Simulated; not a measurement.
## ZnS2 (Pa-3): a many-body input that goes wrong, and its mend

What is wrong with this input for ZnS2 (Pa-3)?

Program: an electronic-structure code. Level of theory: G0W0 on LDA, plane waves, PAW. Results are calculated unless marked as measured.

## (1) Starting point

The structure is cubic, space group Pa-3 (No. 205). The conventional cell has a = 5.945 Å, b = 5.945 Å, c = 5.945 Å, α = 90.00°, β = 90.00°, γ = 90.00°. Nearest to Zn lie 6 S at 2.52 Å. Nearest to S lie 1 S at 2.06 Å and 3 Zn at 2.52 Å. Farther neighbours and most contacts between anions are not listed.

Structure file:

```cif
data_structure
_symmetry_space_group_name_H-M 'Pa-3'
_symmetry_Int_Tables_number 205
_cell_length_a 5.9454
_cell_length_b 5.9454
_cell_length_c 5.9454
_cell_angle_alpha 90.000
_cell_angle_beta 90.000
_cell_angle_gamma 90.000
_cell_volume 210.16
loop_
_atom_site_label
_atom_site_type_symbol
_atom_site_symmetry_multiplicity
_atom_site_Wyckoff_symbol
_atom_site_fract_x
_atom_site_fract_y
_atom_site_fract_z
_atom_site_occupancy
Zn1 Zn 4 a 0.50000 0.50000 0.00000 1
S1 S 8 c 0.10025 0.89975 0.39975 1
```

The cell and positions are those that the Materials Project relaxed with its own functionals (PBE, PBE+U or r2SCAN), kept fixed. The default PAW set here is soft_2. Its files were made with PBE.

## (2) First try

The input, input.yaml:

```yaml
crystal:
  lattice:
    - [5.94543046, 0.0, 0.0]
    - [0.0, 5.94543046, 0.0]
    - [0.0, 0.0, 5.94543046]
  atoms:
    - { symbol: Zn, position: [0.5, 0.5, 0.0] }
    - { symbol: Zn, position: [0.5, 0.0, 0.5] }
    - { symbol: Zn, position: [0.0, 0.5, 0.5] }
    - { symbol: Zn, position: [0.0, 0.0, 0.0] }
    - { symbol: S, position: [0.10024639, 0.89975361, 0.39975361] }
    - { symbol: S, position: [0.89975361, 0.39975361, 0.10024639] }
    - { symbol: S, position: [0.39975361, 0.10024639, 0.89975361] }
    - { symbol: S, position: [0.60024639, 0.60024639, 0.60024639] }
    - { symbol: S, position: [0.89975361, 0.10024639, 0.60024639] }
    - { symbol: S, position: [0.10024639, 0.60024639, 0.89975361] }
    - { symbol: S, position: [0.60024639, 0.89975361, 0.10024639] }
    - { symbol: S, position: [0.39975361, 0.39975361, 0.39975361] }
kpoints:
  mp_grid: { grid: [2, 2, 2] }
hamiltonian:
  xc: lda
scf:
  occupations: { method: fixed }
gw:
  n_empty_bands: 4
  ecut_chi: 40
  qp_bands: [v4, c4]
  qp_kpoints: band_edges
  screening: { model: contour_deformation }
```

Command:

```sh
> dft run input.yaml --threads 24 --pin off --max-ram 82944MiB --backend cuda --events-out ev --progress --plain --runs-dir out --devices 1 --max-vram 78GiB
```

Numbers of over 12 decimals in the logs are rounded to 6 here.

The program printed:

```text
GPUs: using 1 of 1 available (devices: 1).
Engine: dft, aarch64-unknown-linux-gnu
Pseudopotentials: kind: paw
Pseudopotential: Zn, paw, valence charge 12, recommended cutoff 420 eV (normal), Zn.paw
Pseudopotential: S, paw, valence charge 6, recommended cutoff 420 eV (normal), S.paw
Functional definition: SPW92
  exchange = slater_x
  correlation = pw_c
device memory: the entry about to start is reckoned to put 4.0 GiB on a device that reports 159.7 GiB free (of which the cap on the GPU budget leaves the run 78.0 GiB)
GPU FFT provider: cuFFT
GPU libraries: cuBLAS 13.8.1, cuFFT 12.4.0, cuSOLVER 12.3.2
GPU matrix products: emulated (plane waves: as basis.precision tells), large ones in fixed point in workspaces of 1.00 GiB
Crystal: 12 atoms, lattice volume = 210.160 Å³
Basis set: ecut = 420 eV, 4067 PW (Γ)
Bands: 60, of which v1, the nominal top of the filled ones, is band 48 counted from 1 (47 counted from 0)
Symmetry: 24 space group operations
Space group: Pa-3 (ITA 205), of the structure as read, at distance tolerance 5.9e-5 Å
k-points: 4 of 8
Non-local potential: Zn, projectors of the file, l = 0: 2, l = 1: 2, l = 2: 3, l = 3: 1
Non-local potential: S, projectors of the file, l = 0: 2, l = 1: 2, l = 2: 2
PAW form: soft (Blöchl's): semilocal exchange-correlation on the pseudo side does not see the compensation charge
PAW frozen core: Zn, regenerated for the run's functional, and the local potential with it (the file was generated under x = pbe(κ = 0.804, μ = 0.219515), c = pbe(β = 0.066725))
PAW frozen core: S, regenerated for the run's functional, and the local potential with it (the file was generated under x = pbe(κ = 0.804, μ = 0.219515), c = pbe(β = 0.066725))
PAW one-centre angular grid: Zn, 590 points (default); XC on 64 Gauss nodes
PAW one-centre angular grid: S, 110 points (default); XC on 64 Gauss nodes
Initial density: superposition of atomic densities (neutral atoms: chi_scale 0, normalization atom), corrected by the library's trained network
Initial wavefunctions: pseudopotential atomic-orbital guess
GPU buffer pool allocated for 64000 grid points (all kernels)
GPU transforms: local potential and band sums: pruned to the plane-wave sphere, on 40×40×40
Functional: x = slater, c = lda
SCF iter   1: F=—  HF=-19946.332267 eV  |F-HF|=—  |Δ(HF+E_count)|=         —  Δρ=6.79e-3  dr2=8.00e-2  ethr=1.77e-3  ⟨swp⟩=5.2  Hψ=939  notcnv=0  defer=34
preconditioner: auto → Resta (q_TF=auto, 2.394 Å⁻¹)  ε∞=7.1  [insulator: Δε(μ)=1.618 eV  Ē_g=10.195 eV  n_scr=56 (ndim 8)  ℏωp=25.1 eV  f_vac=0.000  ε∞_Penn≈7.1]
SCF iter   2: F=—  HF=-19946.312530 eV  |F-HF|=—  |Δ(HF+E_count)|=   1.97e-2  Δρ=3.30e-3  dr2=2.21e-2  ethr=8.33e-5  ⟨swp⟩=3.0  Hψ=464  notcnv=0  defer=36
SCF iter   3: F=—  HF=-19946.308380 eV  |F-HF|=—  |Δ(HF+E_count)|=   4.15e-3  Δρ=2.00e-3  dr2=4.01e-3  ethr=2.30e-5  ⟨swp⟩=2.5  Hψ=394  notcnv=0  defer=36
SCF iter   4: F=—  HF=-19946.305828 eV  |F-HF|=—  |Δ(HF+E_count)|=   2.55e-3  Δρ=3.45e-4  dr2=1.47e-4  ethr=4.18e-6  ⟨swp⟩=2.0  Hψ=389  notcnv=0  defer=33
SCF iter   5: F=—  HF=-19946.305835 eV  |F-HF|=—  |Δ(HF+E_count)|=   7.35e-6  Δρ=5.41e-5  dr2=6.53e-6  ethr=1.53e-7  ⟨swp⟩=2.8  Hψ=417  notcnv=0  defer=23
SCF iter   6: F=—  HF=-19946.305837 eV  |F-HF|=—  |Δ(HF+E_count)|=   1.05e-6  Δρ=1.81e-5  dr2=7.22e-7  ethr=6.80e-9  ⟨swp⟩=2.0  Hψ=393  notcnv=0  defer=23
SCF iter   7: F=-19946.305837 eV  HF=-19946.305837 eV  |F-HF|=1.80e-9  |Δ(HF+E_count)|=   1.91e-7  Δρ=2.95e-6  dr2=1.77e-8  ethr=1.04e-10  ⟨swp⟩=11.8  Hψ=931  notcnv=0
SCF 1 converged in 7 iterations: F = -19946.305837 eV  dr2 = 1.77e-8
[...]
device memory: the entry about to start is reckoned to put 5.0 GiB (of the 5.1 GiB reckoned in all, the device holds 0.1 GiB already) on a device that reports 159.6 GiB free (of which the cap on the GPU budget leaves the run 77.9 GiB)
NSCF: frozen V_eff on 4 k-points
[...]
device memory: the entry about to start is reckoned to put 3.6 GiB on a device that reports 159.7 GiB free (of which the cap on the GPU budget leaves the run 78.0 GiB)
NSCF: frozen V_eff on 4 k-points
SCF converged after 7 iterations
Free energy (F): -19946.305837 eV
Harris-Foulkes:  -19946.305837 eV  (|F-HF|=1.80e-9)
Internal energy: -19946.305837 eV  (E = F + TS)
E sigma→0 (E₀):  -19946.305837 eV
Fermi energy:    7.937155 eV
--- Per-component energies (eV) ---
  E_band       = 116.685207
  E_kinetic    = 1383.925104
  E_local      = -8192.238953  (includes V_loc(G=0)·N_el)
  E_nonlocal   = 2712.152437
  E_hartree    = 3389.050882
  E_xc         = -1309.804059
  E_vxc        = -913.452817  (∫ρ·V_xc dr)
  E_paw        = -11584.323699  (= ΣΔE_a)
  E_vpaw       = -1651.799791  (= ΣTr[D̂ρ^β])
  E_aug_tail   = -0.001438  (compensation charges beyond the density's cutoff)
  E_ewald      = -6352.520257
  E_core_change = 7.454146  (= ΣΔE_core)
  E_smearing   = -0.000000  (= −TS)
  E_closure    = 0.000000  (closes the sum)
  Σ components = -19946.305837   (vs F -19946.305837, Δ=0.00e0)
--- Band table (eV) ---
  k-point 0: bands = [... 44 lower, 7.2139, 7.2139, 7.9372, 7.9372, 9.5717, 10.0776, 10.7091, 10.7091, ... 8 higher]
  k-point 1: bands = [... 44 lower, 6.1030, 6.1030, 7.7150, 7.7150, 9.7446, 9.7446, 9.8002, 9.8002, ... 8 higher]
  k-point 2: bands = [... 44 lower, 6.2640, 6.2640, 6.2640, 6.2640, 9.6002, 9.6002, 9.6002, 9.6002, ... 8 higher]
  k-point 3: bands = [... 44 lower, 5.5703, 5.5703, 5.5703, 5.5703, 9.7672, 9.7672, 9.7672, 9.7672, ... 8 higher]
```

Elapsed: 1.2 s, on 1 × NVIDIA GB200 (shared by 2 runs) with 24 threads of Arm Neoverse V2, shared host; peak memory 1 GiB.

The column dr2 measures how far the density is from self-consistency, as an energy; F and HF (Harris–Foulkes) agree once it is small.

**Diagnosis.**

The self-consistent loop converged; the step after it was not made. The program's words: G₀W₀ refused: the quasiparticle rows reach c4, inside the degenerate multiplet of c3 to c5 at k-index 0, which gw.n_empty_bands = 4 cuts: a row's own level would stand in its own sum at a weight under one; raise gw.n_empty_bands to 5 or more, or end gw.qp_bands at c2 or below

The fault: four empty bands in G0W0. The sums over empty states are cut off almost at the gap, so screening and correlation are far from complete.

## (3) A better input

G0W0 replaces the xc potential by the self-energy, built once from these orbitals. Only a window of levels is corrected, while the sums run over the empty bands that the input names.

Edit input.yaml of step 2 so:

```diff
@@ -25,4 +25,4 @@
 gw:
-  n_empty_bands: 4
-  ecut_chi: 40
+  n_empty_bands: 448
+  ecut_chi: 96
   qp_bands: [v4, c4]
```

The program printed:

```text
GPUs: using 1 of 1 available (devices: 1).
[...]
GPU FFT provider: cuFFT
GPU libraries: cuBLAS 13.8.1, cuFFT 12.4.0, cuSOLVER 12.3.2
[...]
Crystal: 12 atoms, lattice volume = 210.160 Å³
Basis set: ecut = 420 eV, 4067 PW (Γ)
Bands: 60, of which v1, the nominal top of the filled ones, is band 48 counted from 1 (47 counted from 0)
[... 1 set-up line as in the run before ...]
[...]
k-points: 4 of 8
[...]
GPU buffer pool allocated for 64000 grid points (all kernels)
[...]
SCF iter   1: F=—  HF=-19946.332267 eV  |F-HF|=—  |Δ(HF+E_count)|=         —  Δρ=6.79e-3  dr2=8.00e-2  ethr=1.77e-3  ⟨swp⟩=5.2  Hψ=939  notcnv=0  defer=34
[...]
SCF iter   7: F=-19946.305837 eV  HF=-19946.305837 eV  |F-HF|=1.80e-9  |Δ(HF+E_count)|=   1.91e-7  Δρ=2.95e-6  dr2=1.77e-8  ethr=1.04e-10  ⟨swp⟩=11.8  Hψ=931  notcnv=0
SCF 1 converged in 7 iterations: F = -19946.305837 eV  dr2 = 1.77e-8
[...]
0    45      7.2139   -21.1991     2.4942   -18.3129  0.7523     6.8192     6.8219  root
     0    46      7.2139   -21.1991     2.4942   -18.3129  0.7523     6.8192     6.8219  root
     0    47      7.9372   -21.7102     2.3941   -18.9695  0.7548     7.5888     7.5905  root
     0    48      7.9372   -21.7102     2.3941   -18.9695  0.7548     7.5888     7.5905  root
     0    49      9.5717    -8.6448    -4.4928   -13.8342  0.7569    10.2779    10.2682  root
     0    50     10.0776   -10.7043    -4.6234   -16.1628  0.7713    10.9251    10.9126  root
     0    51     10.7091   -10.2869    -4.9189   -15.9788  0.7296    11.4919    11.4820  root
     0    52     10.7091   -10.2869    -4.9189   -15.9788  0.7296    11.4919    11.4820  root
[...]
3    49      9.7672    -9.5993    -4.3096   -14.6200  0.7705    10.4873    10.4783  root
     3    50      9.7672    -9.5993    -4.3096   -14.6200  0.7705    10.4873    10.4783  root
     3    51      9.7672    -9.5993    -4.3096   -14.6200  0.7705    10.4873    10.4783  root
     3    52      9.7672    -9.5993    -4.3096   -14.6200  0.7705    10.4873    10.4783  root
[key lines of the parts left out:]
SCF converged after 7 iterations
Free energy (F): -19946.305837 eV
Fermi energy:    7.937155 eV
```

Run time: 2.4 s. Hardware: 1 × NVIDIA GB200 (shared by 2 runs) with 24 threads; peak memory 1.5 GiB; 5.7 s of CPU time.

This step gave:

| Property | Result |
| --- | --- |
| bands summed | 496 |
| RPA ε∞ on this mesh (eigenvalues) | 9.657, 9.657, 9.657 |
| plane waves in the screening matrix | 461 |
| q-points in the mesh | 8 |
| G0W0 gap on the mesh | 2.678 eV |
| k of the valence top | 0, 0, 0 |
| k of the conduction bottom | 0, 0, 0 |
| starting gap on the mesh | 1.635 eV |
| Z at the valence top | 0.7548 |
| Z at the conduction bottom | 0.7569 |
| least direct G0W0 gap on the computed points | 2.678 eV |

The gap on the mesh goes from 1.63 eV to 2.68 eV, a correction of +1.04 eV. Between the two edge states, bare exchange in place of the xc potential would open the gap by 7.93 eV, and correlation takes back 6.89 eV.

## (4) Summary of results

```
first try  : the many-body step was refused after 1.2 s
better run : G0W0 gap on the mesh 2.68 eV (2×2×2 mesh, 448 empty bands, screening to 96 eV)
```

What this shows: The second run differs in: empty bands and screening cutoff (eV). Bands and cutoff are finite, so the gap is not at the basis limit. The miss can reach some tenths of an eV and take either sign; the mesh is an error of its own. The 2×2×2 mesh is coarse for this cell (its supercell is 12 Å along the shortest edge). The RPA ε∞ on it, from the LDA start, is 9.66; such meshes misread the long-range screening, most where the gap is narrow.

[Paths, hosts, dates, memory and timing lines, banners, echoed tables and standing remarks are left out of the program output.]

[Logs are printed without paths, hosts, clocks, repeated set-up lines and the standing remarks that a program may print on its own settings, such as how far it seeks lower states.]

[Runs of the session that timed out or met a known fault of the program may be left out.]

[Cells called generated may have been cut or substituted from an entry of the Crystallography Open Database or the Materials Project.]

[Hosts, paths, dates, database ids (printed as entryN), source tags and the programs' standing remarks are cut or masked in the printed files.]
